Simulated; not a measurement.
# Bands, cutoff and cost in G0W0 for Bi2WO6 (Aea2)

Wanted: a G0W0 gap for Bi2WO6 (Aea2) that is converged in bands and cutoff, or an estimate of the limit.

Main program and level: unnamed code; G0W0 on r2SCAN, plane waves, PAW.

## (1) The starting structure

It takes space group Aea2 (No. 41, orthorhombic). The conventional cell has a = 5.487 Å, b = 16.553 Å, c = 5.493 Å, α = 90.00°, β = 90.00°, γ = 90.00°. Bi has 6 O at 2.19 to 2.53 Å nearest. Nearest to W lie 6 O at 1.81 to 2.15 Å. Nearest to O lie 1 W at 1.88 Å and 2 Bi at 2.45 to 2.49 Å. Nearest to O lie 2 W at 1.81 to 2.15 Å. O has 4 Bi at 2.19 to 2.53 Å nearest. Farther neighbours and most contacts between anions are not listed.

The cell and positions are those that the Materials Project relaxed with its own functionals (PBE, PBE+U or r2SCAN), kept fixed. Spin-orbit coupling is left out unless a step names it.

## (2) 744 empty bands, screening to 120 eV

Now the one-shot GW correction: screening in the RPA, then the self-energy of the levels asked for. This step takes hard PAW files.

Contents of input.yaml:

```yaml
crystal:
  lattice:
    - [5.48711112, 0.0, 0.0]
    - [0.0, 8.27625207, 2.74669485]
    - [0.0, -8.27625207, 2.74669485]
  atoms:
    - { symbol: Bi, position: [0.02362751, 0.71236433, 0.36571111] }
    - { symbol: Bi, position: [0.97637249, 0.36571111, 0.71236433] }
    - { symbol: Bi, position: [0.47637249, 0.21236433, 0.86571111] }
    - { symbol: Bi, position: [0.52362751, 0.86571111, 0.21236433] }
    - { symbol: W, position: [0.5, 0.50632939, 0.50632939] }
    - { symbol: W, position: [0.0, 0.00632939, 0.00632939] }
    - { symbol: O, position: [0.41903716, 0.54321996, 0.32793925] }
    - { symbol: O, position: [0.58096284, 0.32793925, 0.54321996] }
    - { symbol: O, position: [0.08096284, 0.04321996, 0.82793925] }
    - { symbol: O, position: [0.91903716, 0.82793925, 0.04321996] }
    - { symbol: O, position: [0.24442723, 0.19598959, 0.23919303] }
    - { symbol: O, position: [0.75557277, 0.23919303, 0.19598959] }
    - { symbol: O, position: [0.7622444, 0.00908548, 0.51016787] }
    - { symbol: O, position: [0.2377556, 0.51016787, 0.00908548] }
    - { symbol: O, position: [0.7377556, 0.50908548, 0.01016787] }
    - { symbol: O, position: [0.2622444, 0.01016787, 0.50908548] }
    - { symbol: O, position: [0.74442723, 0.73919303, 0.69598959] }
    - { symbol: O, position: [0.25557277, 0.69598959, 0.73919303] }
kpoints:
  mp_grid: { grid: [4, 4, 4] }
hamiltonian:
  xc: r2scan
  pseudopotentials: { kind: paw, source: dft }
scf:
  occupations: { method: fixed }
gw:
  n_empty_bands: 744
  ecut_chi: 120.0
  qp_bands: [v4, c4]
  qp_kpoints: band_edges
  screening: { model: contour_deformation }
```

The run is started by

```
$ dft run input.yaml --threads 32 --pin off --max-ram 129024MiB --backend cuda --events-out ev --progress --plain --runs-dir out --devices 1 --max-vram 157GiB  # rebuilt from the run's record
```

Numbers of over 12 decimals in the logs are rounded to 6 here.

Output:

```text
GPUs: using 1 of 1 available (devices: 1).
Engine: dft, aarch64-unknown-linux-gnu
Pseudopotentials: kind: paw
Pseudopotential: Bi, paw, valence charge 23, recommended cutoff 500 eV (normal), Bi.paw
Pseudopotential: W, paw, valence charge 28, recommended cutoff 950 eV (meta_gga), W.paw
Pseudopotential: O, paw, valence charge 6, recommended cutoff 1050 eV (meta_gga), O.paw
Functional definition: r2SCAN
  parameter k0 = 0.174
  parameter k1 = 0.065
  parameter a1 = 4.9479
  exchange = r2scan_x(k0 = k0, k1 = k1, a1 = a1)
  correlation = r2scan_c
[...]
Crystal: 18 atoms, lattice volume = 249.470 Å³
Basis set: ecut = 1050 eV, 19293 PW (Γ), exchange–correlation on 288×432×432 points (64 copies of the dense FFT grid, shifted against one another)
Bands: 132, of which v1, the nominal top of the filled ones, is band 110 counted from 1 (109 counted from 0)
Symmetry: 4 space group operations
Space group: Aea2 (ITA 41), of the structure as read, at distance tolerance 6.3e-5 Å
k-points: 21 of 64 (time reversal used)
Non-local potential: Bi, projectors of the file, l = 0: 3, l = 1: 3, l = 2: 3, l = 3: 2
Non-local potential: W, projectors of the file, l = 0: 3, l = 1: 3, l = 2: 2, l = 3: 3
Non-local potential: O, projectors of the file, l = 0: 2, l = 1: 2, l = 2: 1
PAW form: soft (Blöchl's): semilocal exchange-correlation on the pseudo side does not see the compensation charge
PAW frozen core: Bi, regenerated for the run's functional (the file was generated under x = pbe(κ = 0.804, μ = 0.219515), c = pbe(β = 0.066725))
PAW frozen core: W, regenerated for the run's functional (the file was generated under x = pbe(κ = 0.804, μ = 0.219515), c = pbe(β = 0.066725))
PAW frozen core: O, regenerated for the run's functional (the file was generated under x = pbe(κ = 0.804, μ = 0.219515), c = pbe(β = 0.066725))
PAW one-centre angular grid: Bi, 590 points (default); XC on 241 of its mesh's 495 points in the sphere
PAW one-centre angular grid: W, 974 points (default); XC on 224 Gauss nodes
PAW one-centre angular grid: O, 302 points (default); XC on 160 Gauss nodes
Initial density: superposition of atomic densities (chi_scale 0.1, normalization cell, long waves kept (reshape's long-wave potential 1.00 eV rms))
Initial wavefunctions: pseudopotential atomic-orbital guess
[...]
Functional: x = r2scan, c = r2scan; τ floored in thin density (d = 2e-4 eV/Å³)
SCF iter   1: F=—  HF=-106960.460101 eV  |F-HF|=—  |Δ(HF+E_count)|=         —  Δρ=9.86e-2  dr2=3.99e1  dr2_τ=8.08e0  ethr=3.10e-3  ⟨swp⟩=5.0  Hψ=9291  notcnv=0  defer=416
preconditioner: auto → Resta (q_TF=auto, 2.672 Å⁻¹)  ε∞=3.2  [insulator: Δε(μ)=1.722 eV  Ē_g=20.681 eV  n_scr=88 (ndim 8)  ℏωp=30.8 eV  f_vac=0.012  ε∞_Penn≈3.2]
SCF iter   2: F=—  HF=-106952.106727 eV  |F-HF|=—  |Δ(HF+E_count)|=    8.35e0  Δρ=4.71e-2  dr2=3.66e0  dr2_τ=4.25e0  ethr=3.10e-3  ⟨swp⟩=3.9  Hψ=5423  notcnv=0  defer=402
SCF iter   3: F=—  HF=-106951.877167 eV  |F-HF|=—  |Δ(HF+E_count)|=   2.30e-1  Δρ=2.13e-2  dr2=1.04e0  dr2_τ=3.12e-1  ethr=1.66e-3  ⟨swp⟩=3.0  Hψ=4910  notcnv=0  defer=402
SCF iter   4: F=—  HF=-106951.869520 eV  |F-HF|=—  |Δ(HF+E_count)|=   7.65e-3  Δρ=9.08e-3  dr2=1.27e-1  dr2_τ=5.26e-2  ethr=4.71e-4  ⟨swp⟩=3.4  Hψ=4171  notcnv=0  defer=420
SCF iter   5: F=—  HF=-106951.886389 eV  |F-HF|=—  |Δ(HF+E_count)|=   1.69e-2  Δρ=4.60e-3  dr2=4.40e-2  dr2_τ=3.21e-2  ethr=5.78e-5  ⟨swp⟩=3.2  Hψ=4482  notcnv=0  defer=412
SCF iter   6: F=—  HF=-106951.879593 eV  |F-HF|=—  |Δ(HF+E_count)|=   6.80e-3  Δρ=1.05e-3  dr2=2.43e-3  dr2_τ=9.05e-4  ethr=2.00e-5  ⟨swp⟩=3.0  Hψ=3912  notcnv=0  defer=419
[...]
SCF iter  10: F=—  HF=-106951.879842 eV  |F-HF|=—  |Δ(HF+E_count)|=   1.57e-6  Δρ=1.75e-5  dr2=6.08e-7  dr2_τ=1.93e-7  ethr=6.29e-9  ⟨swp⟩=2.0  Hψ=3556  notcnv=0  defer=342
SCF iter  11: F=—  HF=-106951.879842 eV  |F-HF|=—  |Δ(HF+E_count)|=   4.77e-7  Δρ=8.45e-6  dr2=1.75e-7  dr2_τ=5.21e-8  ethr=4.55e-11  ⟨swp⟩=12.8  Hψ=13492  notcnv=0
SCF iter  12: F=-106951.879842 eV  HF=-106951.879842 eV  |F-HF|=1.46e-9  |Δ(HF+E_count)|=   1.43e-8  Δρ=1.51e-6  dr2=4.55e-9  dr2_τ=1.47e-9  ethr=4.55e-11  ⟨swp⟩=3.3  Hψ=6601  notcnv=0
SCF 1 converged in 12 iterations: F = -106951.879842 eV  dr2 = 4.55e-9
[...]
SCF converged after 12 iterations
[...]
13   114     14.5248   -16.3202    -4.1296   -21.4292  0.7741    15.5169    15.5042  root
    14   107     10.0896   -24.7472     3.8326   -20.8076  0.7534     9.9825     9.9827  root
    14   108     10.0896   -24.7472     3.8326   -20.8076  0.7534     9.9825     9.9827  root
    14   109     10.3205   -24.1035     3.4063   -20.5990  0.7603    10.2223    10.2224  root
    14   110     10.3205   -24.1035     3.4063   -20.5990  0.7603    10.2223    10.2224  root
    14   111     14.0380   -15.7580    -4.4086   -21.0903  0.7761    14.9734    14.9616  root
    14   112     14.0380   -15.7580    -4.4086   -21.0903  0.7761    14.9734    14.9616  root
    14   113     14.6164   -16.0341    -4.2938   -21.2700  0.7754    15.5708    15.5585  root
    14   114     14.6164   -16.0341    -4.2938   -21.2700  0.7754    15.5708    15.5585  root
    15   107     10.2630   -24.5684     3.6664   -20.8087  0.7564    10.1697    10.1699  root
    15   108     10.3066   -24.7351     3.7281   -20.9207  0.7558    10.2202    10.2203  root
    15   109     10.3936   -24.1256     3.3859   -20.6416  0.7614    10.2954    10.2956  root
    15   110     10.4071   -24.2192     3.4420   -20.6809  0.7605    10.3107    10.3108  root
    15   111     14.1633   -16.0274    -4.1765   -21.1436  0.7757    15.1146    15.1030  root
    15   112     14.1717   -16.0705    -4.2061   -21.2199  0.7749    15.1270    15.1151  root
    15   113     14.5191   -16.0332    -4.3161   -21.3041  0.7730    15.4871    15.4739  root
    15   114     14.5399   -16.2047    -4.3324   -21.5065  0.7718    15.5230    15.5093  root
    16   107     10.4151   -24.4592     3.5609   -20.8031  0.7590    10.3198    10.3200  root
    16   108     10.4151   -24.4592     3.5609   -20.8031  0.7590    10.3198    10.3200  root
    16   109     10.4617   -24.2170     3.3245   -20.8040  0.7631    10.3731    10.3732  root
    16   110     10.4617   -24.2170     3.3245   -20.8040  0.7631    10.3731    10.3732  root
    16   111     14.1846   -16.1959    -4.0245   -21.1764  0.7759    15.1519    15.1405  root
    16   112     14.1846   -16.1959    -4.0245   -21.1764  0.7759    15.1519    15.1405  root
    16   113     14.6981   -16.4653    -4.5341   -21.9998  0.7646    15.7150    15.6983  root
[...]
20   107      9.8936   -25.0537     4.1815   -20.7741  0.7456     9.7954     9.7956  root
    20   108      9.8936   -25.0537     4.1815   -20.7741  0.7456     9.7954     9.7956  root
    20   109     10.3932   -23.9038     3.2991   -20.4916  0.7630    10.2799    10.2801  root
    20   110     10.3932   -23.9038     3.2991   -20.4916  0.7630    10.2799    10.2801  root
    20   111     13.9005   -14.6602    -4.1861   -19.6569  0.7882    14.7189    14.7110  root
    20   112     13.9005   -14.6602    -4.1861   -19.6569  0.7882    14.7189    14.7110  root
    20   113     14.3453   -14.8003    -4.3052   -19.9345  0.7852    15.1831    15.1743  root
    20   114     14.3453   -14.8003    -4.3052   -19.9345  0.7852    15.1831    15.1743  root
```

Wall time 3.9 min (1 × NVIDIA GB200 with 32 threads of Arm Neoverse V2, shared host); peak memory 20 GiB.

This step gave:

```
bands summed                                 : 854
RPA ε∞ on this mesh (eigenvalues)            : 5.258, 5.428, 5.465
plane waves in the screening matrix          : 759
q-points in the mesh                         : 64
G0W0 gap on the mesh                         : 3.204 eV
k of the valence top                         : 0, -0.5, -0.5
k of the conduction bottom                   : 0, -0.5, -0.5
starting gap on the mesh                     : 2.269 eV
Z at the valence top                         : 0.7562
Z at the conduction bottom                   : 0.7859
least direct G0W0 gap on the computed points : 3.204 eV
```

The gap on the mesh goes from 2.27 eV to 3.20 eV, a correction of +0.93 eV. Between the two edge states, bare exchange in place of the xc potential would open the gap by 8.55 eV, and correlation takes back 7.62 eV.

## (3) 1483 empty bands, screening to 190 eV

Bands and screening cutoff are moved together, since each hides the error of the other.

input.yaml: that of step 2 with these lines changed.

```diff
@@ -32,4 +32,4 @@
 gw:
-  n_empty_bands: 744
-  ecut_chi: 120.0
+  n_empty_bands: 1483
+  ecut_chi: 190.0
   qp_bands: [v4, c4]
```

Output:

```text
GPUs: using 1 of 1 available (devices: 1).
[...]
Crystal: 18 atoms, lattice volume = 249.470 Å³
Basis set: ecut = 1050 eV, 19293 PW (Γ), exchange–correlation on 288×432×432 points (64 copies of the dense FFT grid, shifted against one another)
Bands: 132, of which v1, the nominal top of the filled ones, is band 110 counted from 1 (109 counted from 0)
[... 1 set-up line as in the run before ...]
[...]
k-points: 21 of 64 (time reversal used)
[...]
SCF iter   1: F=—  HF=-106960.460101 eV  |F-HF|=—  |Δ(HF+E_count)|=         —  Δρ=9.86e-2  dr2=3.99e1  dr2_τ=8.08e0  ethr=3.10e-3  ⟨swp⟩=5.0  Hψ=9291  notcnv=0  defer=416
[...]
SCF iter   6: F=—  HF=-106951.879593 eV  |F-HF|=—  |Δ(HF+E_count)|=   6.80e-3  Δρ=1.05e-3  dr2=2.43e-3  dr2_τ=9.05e-4  ethr=2.00e-5  ⟨swp⟩=3.0  Hψ=3912  notcnv=0  defer=419
[...]
SCF iter  10: F=—  HF=-106951.879842 eV  |F-HF|=—  |Δ(HF+E_count)|=   1.57e-6  Δρ=1.75e-5  dr2=6.08e-7  dr2_τ=1.93e-7  ethr=6.29e-9  ⟨swp⟩=2.0  Hψ=3556  notcnv=0  defer=342
[...]
SCF iter  12: F=-106951.879842 eV  HF=-106951.879842 eV  |F-HF|=1.46e-9  |Δ(HF+E_count)|=   1.43e-8  Δρ=1.51e-6  dr2=4.55e-9  dr2_τ=1.47e-9  ethr=4.55e-11  ⟨swp⟩=3.3  Hψ=6601  notcnv=0
SCF 1 converged in 12 iterations: F = -106951.879842 eV  dr2 = 4.55e-9
[...]
SCF converged after 12 iterations
[...]
13   114     14.5248   -16.3202    -4.3661   -21.4292  0.7711    15.2748    15.2677  root
    14   107     10.0896   -24.7472     3.5934   -20.8076  0.7501     9.7417     9.7435  root
    14   108     10.0896   -24.7472     3.5934   -20.8076  0.7501     9.7417     9.7435  root
    14   109     10.3205   -24.1035     3.1658   -20.5990  0.7571     9.9803     9.9818  root
    14   110     10.3205   -24.1035     3.1658   -20.5990  0.7571     9.9803     9.9818  root
    14   111     14.0380   -15.7580    -4.6330   -21.0903  0.7735    14.7438    14.7373  root
    14   112     14.0380   -15.7580    -4.6330   -21.0903  0.7735    14.7438    14.7373  root
    14   113     14.6164   -16.0341    -4.5261   -21.2700  0.7724    15.3331    15.3263  root
[...]
20   111     13.9005   -14.6602    -4.3902   -19.6569  0.7858    14.5112    14.5069  root
    20   112     13.9005   -14.6602    -4.3902   -19.6569  0.7858    14.5112    14.5069  root
    20   113     14.3453   -14.8003    -4.5137   -19.9345  0.7827    14.9706    14.9658  root
    20   114     14.3453   -14.8003    -4.5137   -19.9345  0.7827    14.9706    14.9658  root
```

The job ended after 9.5 min (1 × NVIDIA GB200 with 32 threads; peak memory 28 GiB).

This step gave:

| Item | Value |
| --- | --- |
| bands summed | 1593 |
| RPA ε∞ on this mesh (eigenvalues) | 5.231, 5.398, 5.435 |
| plane waves in the screening matrix | 1493 |
| q-points in the mesh | 64 |
| G0W0 gap on the mesh | 3.238 eV |
| k of the valence top | 0, -0.5, -0.5 |
| k of the conduction bottom | 0, -0.5, -0.5 |
| starting gap on the mesh | 2.269 eV |
| Z at the valence top | 0.7527 |
| Z at the conduction bottom | 0.7835 |
| least direct G0W0 gap on the computed points | 3.238 eV |

Against the run with 4×4×4 mesh, 744 empty bands, screening to 120 eV, hard PAW files, the gap moves by +0.03 eV.

## (4) The runs together

Times are wall times on 1 × NVIDIA GB200 with 32 threads of Arm Neoverse V2, shared host, good to a factor of about two.

| mesh | files | frequency | bands summed | cutoff (eV) | start (eV) | G0W0 (eV) | time | host memory (GiB) |
| --- | --- | --- | --- | --- | --- | --- | --- | --- |
| 4×4×4 | hard PAW | contour deformation | 854 | 120 | 2.269 | 3.204 | 3.9 min | 20 |
| 4×4×4 | hard PAW | contour deformation | 1593 | 190 | 2.269 | 3.238 | 9.5 min | 28 |

How the two edges are built up, in eV (the quasiparticle level is the starting level plus Σx plus Σc less Vxc):

| run | edge | start | Σx | Σc | Vxc | Z | QP |
| --- | --- | --- | --- | --- | --- | --- | --- |
| 854 bands | valence top | 10.68 | -24.67 | 3.68 | -20.93 | 0.76 | 10.61 |
| 854 bands | conduction bottom | 12.95 | -15.60 | -3.94 | -20.42 | 0.79 | 13.82 |
| 1593 bands | valence top | 10.68 | -24.67 | 3.43 | -20.93 | 0.75 | 10.37 |
| 1593 bands | conduction bottom | 12.95 | -15.60 | -4.16 | -20.42 | 0.78 | 13.60 |

## (5) Outcome

```
854 bands, 120 eV                   : 3.204 eV
1593 bands, 190 eV                  : 3.238 eV
estimated limit in bands and cutoff : 3.28 eV
mesh and start                      : 4×4×4, r2SCAN
```

**Reading.** A line in one over the bands through the two rungs gives 3.28 eV, +0.04 eV from the top rung; with two points alone it is an unchecked estimate. The rungs stand 0.07 eV (854 bands) and 0.04 eV (1593 bands) from it. From 854 to 1593 bands the gap moves by +0.03 eV while the time grows 2.4-fold. Σc changes by −0.25 eV at the valence top and −0.21 eV at the conduction bottom, so the levels themselves move more than the gap between them. Gaps are over the mesh's points; an edge off the mesh would be missed. The many-body steps are scalar-relativistic: spin-orbit coupling is not in them.

[Paths, hosts, dates, memory and timing lines, banners, echoed tables and standing remarks are left out of the program output.]

[Logs are printed without paths, hosts, clocks, repeated set-up lines and the standing remarks that a program may print on its own settings, such as how far it seeks lower states.]

[Runs of the session that timed out or met a known fault of the program may be left out.]

[Cells called generated may have been cut or substituted from an entry of the Crystallography Open Database or the Materials Project.]

[Hosts, paths, dates, database ids (printed as entryN), source tags and the programs' standing remarks are cut or masked in the printed files.]
